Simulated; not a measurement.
## BP: second-harmonic generation and kin

How strongly does BP double the frequency of light?

Main program and level: unnamed code; DFT, PBE, plane-wave PAW, default files, scalar-relativistic, independent-particle optical response without local fields.

Report form: the programs' logs are mostly left out.

### Step 1. Set-up

It takes space group F-43m (No. 216, cubic). The conventional cell has a = 4.538 Å, b = 4.538 Å, c = 4.538 Å, α = 90.00°, β = 90.00°, γ = 90.00°. Nearest to P lie 4 B at 1.97 Å. Nearest to B lie 4 P at 1.97 Å. Farther neighbours are not listed.

### Step 2. Ground state and bands

The self-consistent density comes first; it also tells whether there is a gap, which decides the occupations and the need for a Drude term.

This step: DFT, PBE, plane-wave PAW, default files, scalar-relativistic, ground state.

Input file input.yaml:

```yaml
crystal:
  lattice:
    - [0.0, 2.269, 2.269]
    - [2.269, 0.0, 2.269]
    - [2.269, 2.269, 0.0]
  atoms:
    - { symbol: P, position: [0.75, 0.75, 0.75] }
    - { symbol: B, position: [0.0, 0.0, 0.0] }
kpoints:
  mp_grid: { grid: [8, 8, 8] }
  band_path:
    path:
      - [[0.0, 0.0, 0.0], [0.5, 0.0, 0.5], [0.5, 0.25, 0.75], [0.375, 0.375, 0.75], [0.0, 0.0, 0.0], [0.5, 0.5, 0.5], [0.625, 0.25, 0.625], [0.5, 0.25, 0.75], [0.5, 0.5, 0.5], [0.375, 0.375, 0.75]]
      - [[0.625, 0.25, 0.625], [0.5, 0.0, 0.5]]
    npoints: 6
scf:
  occupations: { method: fermi_dirac, width: 0.05 }
  n_extra_bands: 6
hamiltonian:
  xc: pbe
  pseudopotentials: { kind: paw }
output:
  forces: true
  stress: true
  populations: true
  write_bands: true
  write_density: true
  write_potential: true
  elf: true
  volumetric_format: npy
```

On the command line:

```bash
dft run input.yaml --threads 4 --pin off --max-ram 8192MiB --backend cpu --events-out ev --progress --plain --runs-dir out
```

It took 0.45 s on 4 threads of Intel Xeon Platinum 8488C (Sapphire Rapids), shared host; peak memory 0.34 GiB.

This step gave:

| Quantity | Value |
| --- | --- |
| free energy | -912.4446 eV |
| Fermi energy | 9.881 eV |
| gap by band count | 1.273 eV |
| electrons | 8 |
| symmetry operations | 24 |
| pressure | 1.147 GPa |
| volume | 23.36 Å³ |
| gap on the path | 1.239 eV |
| least direct gap on the path | 3.404 eV |

There is a gap, 1.24 eV on the path. The cell is left with a pressure of 1.1 GPa, as it stands unrelaxed at this level.

### Step 3. Spectrum

The spectrum is a sum over vertical transitions between filled and empty bands at the fixed density, so many empty bands are needed.

This step: DFT, PBE, plane-wave PAW, default files, scalar-relativistic, independent-particle optical response without local fields.

input.yaml, the sections that differ from step 2:

```yaml
kpoints:
  mp_grid: { grid: [8, 8, 8] }
scf:
  occupations: { method: fixed }
output:
  optics:
    e_range: [0, 22]
    de: 0.05
    sigma: 0.15
    nscf_kmesh: { grid: [14, 14, 14] }
    bands: { spectra_wanted_up_to: 22 }
# crystal, hamiltonian: as in step 2
```

Run time: 3.2 s. Hardware: 4 threads; peak memory 0.53 GiB.

This step gave:

| Item | Value |
| --- | --- |
| electronic dielectric constant ε∞, mean over x, y and z (by symmetry where fewer were run) | 9.495 |
| absorption onset, first axis (α over 10⁴ cm⁻¹, or the direct gap if that lies higher) | 3.404 eV |
| main peak of Im epsilon, first axis | 5.835 eV |
| photocurrent from vertical transitions in a film 500 nm thick on a perfect mirror (two passes), AM1.5G, no front reflection, all carriers collected | 0.5941 mA/cm² |
| least direct gap on the mesh | 3.404 eV |
| bands summed | 19 |
| spectra valid up to | 31.30 eV |
| program's estimate of the k-sum error in Im epsilon | 0.08 % |
| electrons in the f-sum | 7.047 |

The Im ε, any direction by photon energy; read off at these points:

photon energy (eV), Im ε, any direction and a bar:
```
     3.00        0.0 
     3.50        2.0 #
     4.00        4.9 ###
     4.50        7.3 #####
     5.00       11.0 #######
     5.50       23.1 ###############
     5.85       46.5 ##############################
     6.00       37.3 ########################
     6.50       18.9 ############
     7.00       12.4 ########
     7.50        9.2 ######
     8.00        7.5 #####
     8.50        6.0 ####
     9.00        4.7 ###
     9.50        3.7 ##
    10.00        2.9 ##
    10.50        2.6 ##
    11.00        2.4 ##
    11.50        1.9 #
    12.00        1.7 #
    12.50        1.5 #
    13.00        1.2 #
    13.50        1.1 #
    14.00        1.0 #
    14.50        0.8 #
    15.00        0.7 
    15.50        0.7 
    16.00        0.6 
    16.50        0.5 
    17.00        0.4 
    17.50        0.4 
    18.00        0.4 
    18.50        0.3 
    19.00        0.3 
    19.50        0.3 
    20.00        0.3 
    20.50        0.2 
    21.00        0.2 
    21.50        0.2 
    22.00        0.2
```

The Im ε, any direction has its highest peak at 5.85 eV. 

### Step 4. Second-order susceptibility

Perturbation theory gives the static χ(2) as a third derivative of the energy, with local fields and without empty bands; it vanishes with a centre of inversion.

This step: DFT, PBE, plane-wave PAW, default files, scalar-relativistic, static second-order response by perturbation theory.

input.yaml, the sections that differ from step 3:

```yaml
dielectric:
  raman: true
# crystal, kpoints, scf, hamiltonian: as in step 3
# output: removed
```

It took 13 s on 4 threads; peak memory 0.64 GiB.

Read-outs, printed or worked out from the files:

```
largest chi(2) component at low energy : 24.53 pm/V
```

Static second-order susceptibility; symmetry ties some of these components together. Chi2, by row:

```
component  χ(2) (pm/V)  d (pm/V)
      xyz        24.53     12.26
```

### Step 5. Results

```json
{"gap on the path": "1.24 eV", "least direct gap on the path": "3.40 eV", "electronic dielectric constant ε∞, mean over x, y and z (by symmetry where fewer were run) (independent particles)": "9.49", "absorption onset, first axis (α over 10⁴ cm⁻¹, or the direct gap if that lies higher)": "3.40 eV", "main peak of Im epsilon, first axis": "5.84 eV", "photocurrent from vertical transitions in a film 500 nm thick on a perfect mirror (two passes), AM1.5G, no front reflection, all carriers collected": "0.594 mA/cm²", "largest chi(2) component at low energy (second-order susceptibility)": "24.5 pm/V"}
```

The largest component at low energy is 24.5 pm/V. In the base spectrum excitons and phonon-assisted transitions are missing, and so are local fields; PBE gaps are as a rule too small, which pulls the onset down and ε∞ up. In the base run ε includes the program's bounded estimate of what the bands above those summed add.

[Logs are printed without paths, hosts, clocks, repeated set-up lines and the standing remarks that a program may print on its own settings, such as how far it seeks lower states.]

[Hosts, paths, dates, database ids (printed as entryN), source tags and the programs' standing remarks are cut or masked in the printed files.]
